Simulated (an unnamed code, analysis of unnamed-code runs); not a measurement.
# Migration in Mg2NCl (R-3m): Mg_i by the interstitialcy path, charge 0, part 3 of 3

Aim: the barrier of one jump in Mg2NCl (R-3m) at charge 0: Mg_i by the interstitialcy path. The model is a cell of 72 host atoms with 1 Mg put in; Mg is the atom that moves.

unnamed code; plane-wave PAW DFT, PBEsol; nudged elastic band between two relaxed defect structures.

So far, barrier forward (eV): step 4 (nudged elastic band, charge 0, PBEsol) 1.11; step 6 (barrier from single points, PBEsol, denser k-mesh) 1.46.

### Step 8. Barrier from single points, HSE06

Analysis of the runs above: barrier from HSE06 single points on the PBEsol path.

It gives:

| Property | Result |
| --- | --- |
| barrier forward | 1.495 eV |
| barrier backward | 0.004088 eV |
| end less start | 1.491 eV |

This gives 1.495 eV against the band's 1.107 eV.

### Step 9. Single point at the start point, LDA

Three single points with LDA show how much the barrier depends on that choice; lattice and path are kept. The start is shown; top and end are run alike.

This step: plane-wave PAW DFT, LDA; single point of a defect supercell on a structure of the PBEsol path.

The input, q0.start.lda/input.yaml:

```yaml
crystal:
  lattice:
    - [-4.93049287, 8.53986416, 0.0]
    - [-9.86098574, 0.0, 0.0]
    - [-3.28699525, 1.89774759, 11.86390252]
  atoms:
    - { symbol: Mg, position: [0.25458589, 0.25739743, 0.34336511] }
    - { symbol: Mg, position: [0.07244407, 0.07708662, 0.16738235] }
    - { symbol: "N", position: [0.16206302, 0.16416897, 0.25902265] }
    - { symbol: Cl, position: [0.00430239, -0.00104583, -0.00587896] }
    - { symbol: Mg, position: [0.26415606, 0.25933002, 0.83132251] }
    - { symbol: Mg, position: [0.07599136, 0.08063451, 0.65890182] }
    - { symbol: "N", position: [0.16728878, 0.17025537, 0.74652379] }
    - { symbol: Cl, position: [0.00071263, -0.00056593, 0.49792915] }
    - { symbol: Mg, position: [0.25560883, 0.59673525, 0.33923912] }
    - { symbol: Mg, position: [0.06693142, 0.40767391, 0.17786434] }
    - { symbol: "N", position: [0.16115446, 0.50206544, 0.25969209] }
    - { symbol: Cl, position: [0.00388194, 0.33289573, -0.00552469] }
    - { symbol: Mg, position: [0.23301874, 0.61806398, 0.81778497] }
    - { symbol: Mg, position: [0.07618718, 0.40715583, 0.66219284] }
    - { symbol: "N", position: [0.167278, 0.50298138, 0.74229613] }
    - { symbol: Cl, position: [-0.00224112, 0.33496546, 0.50133417] }
    - { symbol: Mg, position: [0.25654447, 0.92438529, 0.3364733] }
    - { symbol: Mg, position: [0.07205004, 0.7396999, 0.16890602] }
    - { symbol: "N", position: [0.16561705, 0.83451412, 0.24949935] }
    - { symbol: Cl, position: [0.00635645, 0.66898089, -0.01003575] }
    - { symbol: Mg, position: [0.25755003, 0.93351986, 0.83004866] }
    - { symbol: Mg, position: [0.0714724, 0.74615813, 0.65215156] }
    - { symbol: "N", position: [0.16481069, 0.84369476, 0.73948524] }
    - { symbol: Cl, position: [-0.00085762, 0.66843642, 0.49995249] }
    - { symbol: Mg, position: [0.59244309, 0.25788893, 0.34075328] }
    - { symbol: Mg, position: [0.40537097, 0.07257506, 0.17418257] }
    - { symbol: "N", position: [0.49791327, 0.1643911, 0.25971547] }
    - { symbol: Cl, position: [0.336368, -6.076e-05, -0.00422152] }
    - { symbol: Mg, position: [0.6269278, 0.19004734, 0.82770977] }
    - { symbol: Mg, position: [0.40514608, 0.07958653, 0.65741773] }
    - { symbol: "N", position: [0.50675046, 0.16010245, 0.73558761] }
    - { symbol: Cl, position: [0.33280518, 0.00118892, 0.49988255] }
    - { symbol: Mg, position: [0.58899197, 0.59503654, 0.3382954] }
    - { symbol: Mg, position: [0.40186098, 0.40425849, 0.18194485] }
    - { symbol: "N", position: [0.49707663, 0.50117312, 0.2566342] }
    - { symbol: Cl, position: [0.30505127, 0.32439287, 0.04344484] }
    - { symbol: Mg, position: [0.60253832, 0.61615008, 0.82162478] }
    - { symbol: Mg, position: [0.41386995, 0.40629377, 0.67107315] }
    - { symbol: "N", position: [0.49157101, 0.52136826, 0.75186581] }
    - { symbol: Cl, position: [0.33275326, 0.33507232, 0.50009941] }
    - { symbol: Mg, position: [0.59262531, 0.9238453, 0.33788583] }
    - { symbol: Mg, position: [0.40714732, 0.74070509, 0.16834085] }
    - { symbol: "N", position: [0.4983051, 0.8331088, 0.25289892] }
    - { symbol: Cl, position: [0.33504173, 0.6649056, 0.00557969] }
    - { symbol: Mg, position: [0.59321999, 0.92362201, 0.82557928] }
    - { symbol: Mg, position: [0.40484391, 0.75324448, 0.65941026] }
    - { symbol: "N", position: [0.49969575, 0.84238518, 0.74092084] }
    - { symbol: Cl, position: [0.332752, 0.6692455, 0.49912647] }
    - { symbol: Mg, position: [0.9234608, 0.25649137, 0.34039316] }
    - { symbol: Mg, position: [0.73716061, 0.07449779, 0.17069316] }
    - { symbol: "N", position: [0.83249564, 0.16626892, 0.25484292] }
    - { symbol: Cl, position: [0.66988005, -0.00965016, 0.0106369] }
    - { symbol: Mg, position: [0.92827763, 0.25804538, 0.83324729] }
    - { symbol: Mg, position: [0.75052101, 0.06727295, 0.64758531] }
    - { symbol: "N", position: [0.84109902, 0.16179328, 0.74080534] }
    - { symbol: Cl, position: [0.66984517, -0.00144286, 0.49593132] }
    - { symbol: Mg, position: [0.9211589, 0.59621313, 0.33919201] }
    - { symbol: Mg, position: [0.73904221, 0.40838142, 0.17340939] }
    - { symbol: "N", position: [0.82984984, 0.5017463, 0.25439749] }
    - { symbol: Cl, position: [0.67842585, 0.32968876, 0.02706536] }
    - { symbol: Mg, position: [0.92798624, 0.59291039, 0.83061044] }
    - { symbol: Mg, position: [0.73466759, 0.40585669, 0.67260237] }
    - { symbol: "N", position: [0.83526226, 0.50157933, 0.74575058] }
    - { symbol: Cl, position: [0.66514818, 0.33677094, 0.50219795] }
    - { symbol: Mg, position: [0.92616617, 0.92662904, 0.33403573] }
    - { symbol: Mg, position: [0.73926125, 0.74191011, 0.16769162] }
    - { symbol: "N", position: [0.83254691, 0.83369484, 0.25161931] }
    - { symbol: Cl, position: [0.66786015, 0.66985932, -0.00840374] }
    - { symbol: Mg, position: [0.93345149, 0.92370987, 0.82653489] }
    - { symbol: Mg, position: [0.74731634, 0.74421025, 0.65395126] }
    - { symbol: "N", position: [0.83551086, 0.83390215, 0.74382896] }
    - { symbol: Cl, position: [0.66689271, 0.66852101, 0.49811172] }
    - { symbol: Mg, position: [0.47261876, 0.42459714, 0.91936869] }
basis:
  ecutwfc: 420
  xc_grid: 2
hamiltonian:
  xc: lda
kpoints:
  mp_grid: { grid: [1, 1, 1], shift: [0.25, 0.25, 0.25] }
scf:
  occupations: { method: fixed }
  max_iter: 120
output:
  forces: true
  eigenvalues: true
checkpoint:
  write: "../q0.start.lda.run"
  compress: false
  write_wavefunctions: false
  write_every: 100000
```

Launch:

```
dft run input.yaml --threads 32 --pin off --max-ram 131891MiB --backend cuda --events-out ev --progress --plain --runs-dir out
```

Numbers of over 12 decimals in the logs are rounded to 6 here.

Log:

```text
[...]
Crystal: 73 atoms, lattice volume = 999.077 Å³
Basis set: ecut = 420 eV, 19563 PW (Γ), exchange–correlation on 144×144×180 points (8 copies of the dense FFT grid, shifted against one another)
Bands: 366, of which v1, the nominal top of the filled ones, is band 293 counted from 1 (292 counted from 0)
[...]
k-points: 1
[...]
SCF iter   1: F=—  HF=-95968.904597 eV  |F-HF|=—  |Δ(HF+E_count)|=         —  Δρ=1.27e-2  dr2=4.15e0  ethr=1.77e-3  ⟨swp⟩=4.0  Hψ=1155  notcnv=0  defer=69
[...]
SCF iter   2: F=—  HF=-95967.977028 eV  |F-HF|=—  |Δ(HF+E_count)|=   9.28e-1  Δρ=5.03e-3  dr2=3.09e-1  ethr=7.09e-4  ⟨swp⟩=3.0  Hψ=430  notcnv=0  defer=69
[...]
SCF iter   8: F=—  HF=-95967.879551 eV  |F-HF|=—  |Δ(HF+E_count)|=   2.57e-3  Δρ=1.92e-5  dr2=6.15e-6  ethr=4.66e-9  ⟨swp⟩=2.0  Hψ=595  notcnv=0  defer=40
SCF iter   9: F=—  HF=-95967.879550 eV  |F-HF|=—  |Δ(HF+E_count)|=   1.08e-6  Δρ=7.06e-6  dr2=5.71e-7  ethr=1.05e-9  ⟨swp⟩=2.0  Hψ=427  notcnv=0  defer=40
[...]
SCF 1 converged in 10 iterations: F = -95967.879550 eV  dr2 = 6.02e-8
[...]
SCF converged after 10 iterations
[...]
--- Band table (eV) ---
[...]
```

Wall time 2.4 s (1 × NVIDIA GB200 with 32 threads of Arm Neoverse V2, shared host); peak memory 1.4 GiB.

Read from the output:

```
free energy : -95967.8796 eV
```

### Step 10. Barrier from single points, LDA

Analysis of the runs above: barrier from LDA single points on the PBEsol path.

It gives:

```
barrier forward  : 1.186 eV
barrier backward : 0.005541 eV
end less start   : 1.181 eV
```

This gives 1.186 eV against the band's 1.107 eV.

### Step 11. Single point at the start point, r2SCAN

Three single points with a meta-GGA, at its higher cutoff of 500 eV, show what it does to the barrier on the path found. The start is shown; top and end are run alike.

This step: plane-wave PAW DFT, r2SCAN; single point of a defect supercell on a structure of the PBEsol path.

q0.start.r2scan/input.yaml, as its differences from q0.start.lda/input.yaml of step 9:

```diff
@@ -80,6 +80,6 @@
 basis:
-  ecutwfc: 420
+  ecutwfc: 500
   xc_grid: 2
 hamiltonian:
-  xc: lda
+  xc: r2scan
 kpoints:
@@ -93,3 +93,3 @@
 checkpoint:
-  write: "../q0.start.lda.run"
+  write: "../q0.start.r2scan.run"
   compress: false
```

Log:

```text
[...]
Crystal: 73 atoms, lattice volume = 999.077 Å³
Basis set: ecut = 500 eV, 25299 PW (Γ), exchange–correlation on 144×144×192 points (8 copies of the dense FFT grid, shifted against one another)
Bands: 366, of which v1, the nominal top of the filled ones, is band 293 counted from 1 (292 counted from 0)
[...]
SCF iter   1: F=—  HF=-97797.441625 eV  |F-HF|=—  |Δ(HF+E_count)|=         —  Δρ=1.27e-2  dr2=4.04e0  dr2_τ=1.86e0  ethr=1.77e-3  ⟨swp⟩=4.0  Hψ=1155  notcnv=0  defer=70
[...]
SCF iter   2: F=—  HF=-97798.688129 eV  |F-HF|=—  |Δ(HF+E_count)|=    1.25e0  Δρ=6.36e-3  dr2=6.94e-1  dr2_τ=1.60e-2  ethr=6.89e-4  ⟨swp⟩=3.0  Hψ=682  notcnv=0  defer=71
[...]
SCF iter   7: F=—  HF=-97798.615546 eV  |F-HF|=—  |Δ(HF+E_count)|=   2.47e-5  Δρ=5.83e-5  dr2=7.11e-5  dr2_τ=9.90e-7  ethr=1.15e-7  ⟨swp⟩=2.0  Hψ=425  notcnv=0  defer=40
SCF iter   8: F=—  HF=-97798.618429 eV  |F-HF|=—  |Δ(HF+E_count)|=   2.88e-3  Δρ=2.36e-5  dr2=6.44e-6  dr2_τ=7.72e-7  ethr=1.21e-8  ⟨swp⟩=2.0  Hψ=594  notcnv=0  defer=40
[...]
SCF 1 converged in 10 iterations: F = -97798.618429 eV  dr2 = 4.07e-8
[...]
SCF converged after 10 iterations
[...]
--- Band table (eV) ---
[...]
```

The job ended after 2.5 s (1 × NVIDIA GB200 with 32 threads; peak memory 1.6 GiB; 4.7 s of CPU time).

This step gave:

```
free energy : -97798.6184 eV
```

### Step 12. Barrier from single points, r2SCAN

Analysis of the runs above: barrier from r2SCAN single points on the PBEsol path.

It gives:

```
barrier forward  : 1.514 eV
barrier backward : -4.19e-4 eV
end less start   : 1.514 eV
```

This gives 1.514 eV against the band's 1.107 eV.

### Step 13. Single point at the top of the path, PBEsol

A single point at the top of the band gives the levels near the gap and the populations there.

This step: plane-wave PAW DFT, PBEsol; single point of a defect supercell on a structure of the PBEsol path.

The input, q0.top.probe/input.yaml:

```yaml
crystal:
  lattice:
    - [-4.93049287, 8.53986416, 0.0]
    - [-9.86098574, 0.0, 0.0]
    - [-3.28699525, 1.89774759, 11.86390252]
  atoms:
    - { symbol: Mg, position: [0.25932276, 0.25956019, 0.33667475] }
    - { symbol: Mg, position: [0.07384283, 0.07521809, 0.16698454] }
    - { symbol: "N", position: [0.16602725, 0.16720309, 0.25184208] }
    - { symbol: Cl, position: [-0.00232489, 0.00426762, -0.00101774] }
    - { symbol: Mg, position: [0.25675788, 0.25977935, 0.83586992] }
    - { symbol: Mg, position: [0.07940306, 0.07176458, 0.66222986] }
    - { symbol: "N", position: [0.16694227, 0.16504309, 0.74949687] }
    - { symbol: Cl, position: [-0.00049078, 0.00070495, 0.50014414] }
    - { symbol: Mg, position: [0.2604593, 0.59180562, 0.33562358] }
    - { symbol: Mg, position: [0.07376759, 0.40656827, 0.1706329] }
    - { symbol: "N", position: [0.16654753, 0.49947297, 0.25485324] }
    - { symbol: Cl, position: [-0.00162168, 0.3352032, -0.00011335] }
    - { symbol: Mg, position: [0.05187448, 0.68809013, 0.83662737] }
    - { symbol: Mg, position: [0.07857853, 0.40308041, 0.65901673] }
    - { symbol: "N", position: [0.15773282, 0.50283667, 0.75062117] }
    - { symbol: Cl, position: [0.0023054, 0.33176545, 0.49785606] }
    - { symbol: Mg, position: [0.25850804, 0.92782793, 0.33458968] }
    - { symbol: Mg, position: [0.07323228, 0.74173076, 0.1718458] }
    - { symbol: "N", position: [0.16585741, 0.8347339, 0.25254274] }
    - { symbol: Cl, position: [-0.01123335, 0.66536259, 0.03330606] }
    - { symbol: Mg, position: [0.25966495, 0.92600915, 0.83758045] }
    - { symbol: Mg, position: [0.07784555, 0.74431552, 0.63800212] }
    - { symbol: "N", position: [0.1638289, 0.82437502, 0.76069836] }
    - { symbol: Cl, position: [-0.00161584, 0.66721887, 0.49717577] }
    - { symbol: Mg, position: [0.59255907, 0.26038812, 0.33469909] }
    - { symbol: Mg, position: [0.40669237, 0.07556498, 0.16791534] }
    - { symbol: "N", position: [0.4996548, 0.16734204, 0.25203361] }
    - { symbol: Cl, position: [0.33284578, 0.00311565, -0.00277557] }
    - { symbol: Mg, position: [0.59767025, 0.25887557, 0.8281092] }
    - { symbol: Mg, position: [0.40841205, 0.07382788, 0.66689672] }
    - { symbol: "N", position: [0.50054158, 0.16664883, 0.75038898] }
    - { symbol: Cl, position: [0.33240608, -0.00235796, 0.50415226] }
    - { symbol: Mg, position: [0.59261655, 0.59136663, 0.33580573] }
    - { symbol: Mg, position: [0.40644978, 0.40777031, 0.16861649] }
    - { symbol: "N", position: [0.49992657, 0.5004597, 0.2514182] }
    - { symbol: Cl, position: [0.3324412, 0.33403769, 0.00366166] }
    - { symbol: Mg, position: [0.60235446, 0.58975572, 0.82528383] }
    - { symbol: Mg, position: [0.40247397, 0.41039858, 0.66652131] }
    - { symbol: "N", position: [0.51342746, 0.49697942, 0.73967959] }
    - { symbol: Cl, position: [0.3336716, 0.33253847, 0.50290543] }
    - { symbol: Mg, position: [0.59124965, 0.9278737, 0.33639365] }
    - { symbol: Mg, position: [0.40722776, 0.7418871, 0.16847428] }
    - { symbol: "N", position: [0.49860594, 0.8346934, 0.25199205] }
    - { symbol: Cl, position: [0.33350664, 0.67024065, 0.01045122] }
    - { symbol: Mg, position: [0.5937694, 0.92370862, 0.83739782] }
    - { symbol: Mg, position: [0.40695385, 0.74301769, 0.66302666] }
    - { symbol: "N", position: [0.50222418, 0.83147246, 0.75010216] }
    - { symbol: Cl, position: [0.33421987, 0.66619233, 0.49989774] }
    - { symbol: Mg, position: [0.92364661, 0.26052378, 0.33483955] }
    - { symbol: Mg, position: [0.7398505, 0.07483802, 0.16747669] }
    - { symbol: "N", position: [0.83261891, 0.16806636, 0.25011663] }
    - { symbol: Cl, position: [0.66591464, 0.00436654, -0.0033702] }
    - { symbol: Mg, position: [0.92534343, 0.25963939, 0.82743448] }
    - { symbol: Mg, position: [0.74002163, 0.07442252, 0.66174129] }
    - { symbol: "N", position: [0.83352538, 0.17415455, 0.73905184] }
    - { symbol: Cl, position: [0.66709927, -0.00168899, 0.50660157] }
    - { symbol: Mg, position: [0.92418884, 0.59282167, 0.33628997] }
    - { symbol: Mg, position: [0.74004318, 0.40888589, 0.16672105] }
    - { symbol: "N", position: [0.8314309, 0.49981751, 0.25348549] }
    - { symbol: Cl, position: [0.66664098, 0.33767121, -0.00754672] }
    - { symbol: Mg, position: [0.89952908, 0.56550843, 0.83605343] }
    - { symbol: Mg, position: [0.74500643, 0.40732554, 0.65154188] }
    - { symbol: "N", position: [0.83287648, 0.49611889, 0.73571279] }
    - { symbol: Cl, position: [0.66587155, 0.33239194, 0.49914568] }
    - { symbol: Mg, position: [0.92371885, 0.92917022, 0.33488348] }
    - { symbol: Mg, position: [0.73694254, 0.74234035, 0.17124492] }
    - { symbol: "N", position: [0.83072941, 0.83559758, 0.25451409] }
    - { symbol: Cl, position: [0.66703012, 0.66657984, -0.00068671] }
    - { symbol: Mg, position: [0.90266449, 0.96828557, 0.83889205] }
    - { symbol: Mg, position: [0.74081205, 0.74407805, 0.65937918] }
    - { symbol: "N", position: [0.84485733, 0.8229001, 0.7600297] }
    - { symbol: Cl, position: [0.66542221, 0.66871687, 0.49801663] }
    - { symbol: Mg, position: [0.32402314, 0.56754285, 0.85299031] }
basis:
  ecutwfc: 420
  xc_grid: 2
hamiltonian:
  xc: pbesol
kpoints:
  mp_grid: { grid: [1, 1, 1], shift: [0.25, 0.25, 0.25] }
scf:
  occupations: { method: fixed }
  max_iter: 120
output:
  forces: true
  eigenvalues: true
  eigenstates: { localisation: true }
  populations: true
  write_density: true
  write_potential: true
  volumetric_format: npy
  elf: true
checkpoint:
  write: "../q0.top.probe.run"
  compress: false
  write_wavefunctions: false
  write_every: 100000
```

Log:

```text
[...]
Crystal: 73 atoms, lattice volume = 999.077 Å³
Basis set: ecut = 420 eV, 19563 PW (Γ), exchange–correlation on 144×144×180 points (8 copies of the dense FFT grid, shifted against one another)
Bands: 366, of which v1, the nominal top of the filled ones, is band 293 counted from 1 (292 counted from 0)
[...]
k-points: 1
[...]
SCF iter   1: F=—  HF=-96732.663871 eV  |F-HF|=—  |Δ(HF+E_count)|=         —  Δρ=7.26e-3  dr2=8.70e-1  ethr=1.77e-3  ⟨swp⟩=4.0  Hψ=1158  notcnv=0  defer=67
[...]
SCF iter   2: F=—  HF=-96732.467677 eV  |F-HF|=—  |Δ(HF+E_count)|=   1.96e-1  Δρ=2.43e-3  dr2=8.70e-2  ethr=1.48e-4  ⟨swp⟩=2.0  Hψ=546  notcnv=0  defer=71
[...]
SCF iter   8: F=—  HF=-96732.445680 eV  |F-HF|=—  |Δ(HF+E_count)|=   4.48e-7  Δρ=9.21e-6  dr2=9.47e-7  ethr=8.61e-10  ⟨swp⟩=2.0  Hψ=428  notcnv=0  defer=65
SCF iter   9: F=-96732.445680 eV  HF=-96732.445680 eV  |F-HF|=1.79e-8  |Δ(HF+E_count)|=   1.07e-7  Δρ=3.02e-6  dr2=8.63e-8  ethr=1.71e-11  ⟨swp⟩=18.0  Hψ=3196  notcnv=0
SCF 1 converged in 9 iterations: F = -96732.445680 eV  dr2 = 8.63e-8
[...]
SCF converged after 9 iterations
Free energy (F): -96732.445680 eV
[...]
--- Löwdin populations: 73 sites ---
[...]
spilling = 0.011216 (of n_electrons = 586.000000)
[...]
```

Elapsed: 3.4 s, on 1 × NVIDIA GB200 with 32 threads; peak memory 1.5 GiB.

Read from the output:

```yaml
free_energy: -96732.4457 eV
```

From eigenstates.tsv, first k-point; energies on the run's zero. The participation number counts the atoms that a state is spread over, of 73; bands count from 0.

| spin | band | energy (eV) | occupation | participation | largest share on | share |
| --- | --- | --- | --- | --- | --- | --- |
| both | 287 | 7.271 | 2.00 | 14.3 | N15 | 0.11 |
| both | 288 | 7.520 | 2.00 | 13.2 | N67 | 0.09 |
| both | 289 | 7.530 | 2.00 | 13.9 | N59 | 0.11 |
| both | 290 | 7.583 | 2.00 | 11.9 | N15 | 0.12 |
| both | 291 | 7.863 | 2.00 | 12.1 | N11 | 0.11 |
| both | 292 | 10.455 | 2.00 | 56.4 | Mg73 | 0.05 |
| both | 293 | 11.224 | 0.00 | 19.8 | Mg73 | 0.16 |
| both | 294 | 11.377 | 0.00 | 34.2 | Mg61 | 0.08 |
| both | 295 | 11.519 | 0.00 | 47.4 | Mg69 | 0.06 |
| both | 296 | 11.651 | 0.00 | 41.5 | Mg37 | 0.07 |
| both | 297 | 11.746 | 0.00 | 47.0 | Cl32 | 0.04 |

Under PBEsol at one point at (¼, ¼, ¼), the highest filled state is spread over 56 of 73 atoms, and the lowest empty one, 0.77 eV above it, is spread over 20 of 73 atoms.

The distance between the highest filled and the lowest empty level goes from 0.79 eV at the start to 0.77 eV at the top.

### Step 14. Results

* barrier forward: 1.11 eV (in doubt, see below)
* barrier backward: 0.01 eV
* end less start: 1.09 eV
* hop length: 1.84 Å
* band iterations, as the log counts them: 18
* barrier from single points, PBEsol, denser k-mesh: 1.46 eV (in doubt, see below)
* barrier from single points, HSE06: 1.50 eV (in doubt, see below)
* barrier from single points, LDA: 1.19 eV (in doubt, see below)
* barrier from single points, r2SCAN: 1.51 eV (in doubt, see below)

In words: The top of the band lies 1.11 eV above the start and 0.01 eV above the end. The path has 2 maxima, and only the highest was climbed; it lies 1.11 eV above the dip at image 2. On the mesh of more k-points the top lies 1.46 eV above the start and -0.03 eV above the end, so the band's own sampling is not converged. The ends differ by 1.09 eV, so they aren't like places or like states; the smaller barrier is only the way out of the higher one. At the top Mg73 stands 1.95 Å from its nearest N, 0.11 Å closer than at the start. Across functionals on this path (PBEsol 1.107, HSE06 1.495, LDA 1.186 and r2SCAN 1.514 eV) the forward values spread by 0.407 eV. The order of the top as a saddle was not checked for all atoms, so a bent path could be lower. Limits: one k-point off the zone centre stands for the whole zone.

[Logs are printed without paths, hosts, clocks, repeated set-up lines and the standing remarks that a program may print on its own settings, such as how far it seeks lower states.]

[Hosts, paths, dates, database ids (printed as entryN), source tags and the programs' standing remarks are cut or masked in the printed files.]
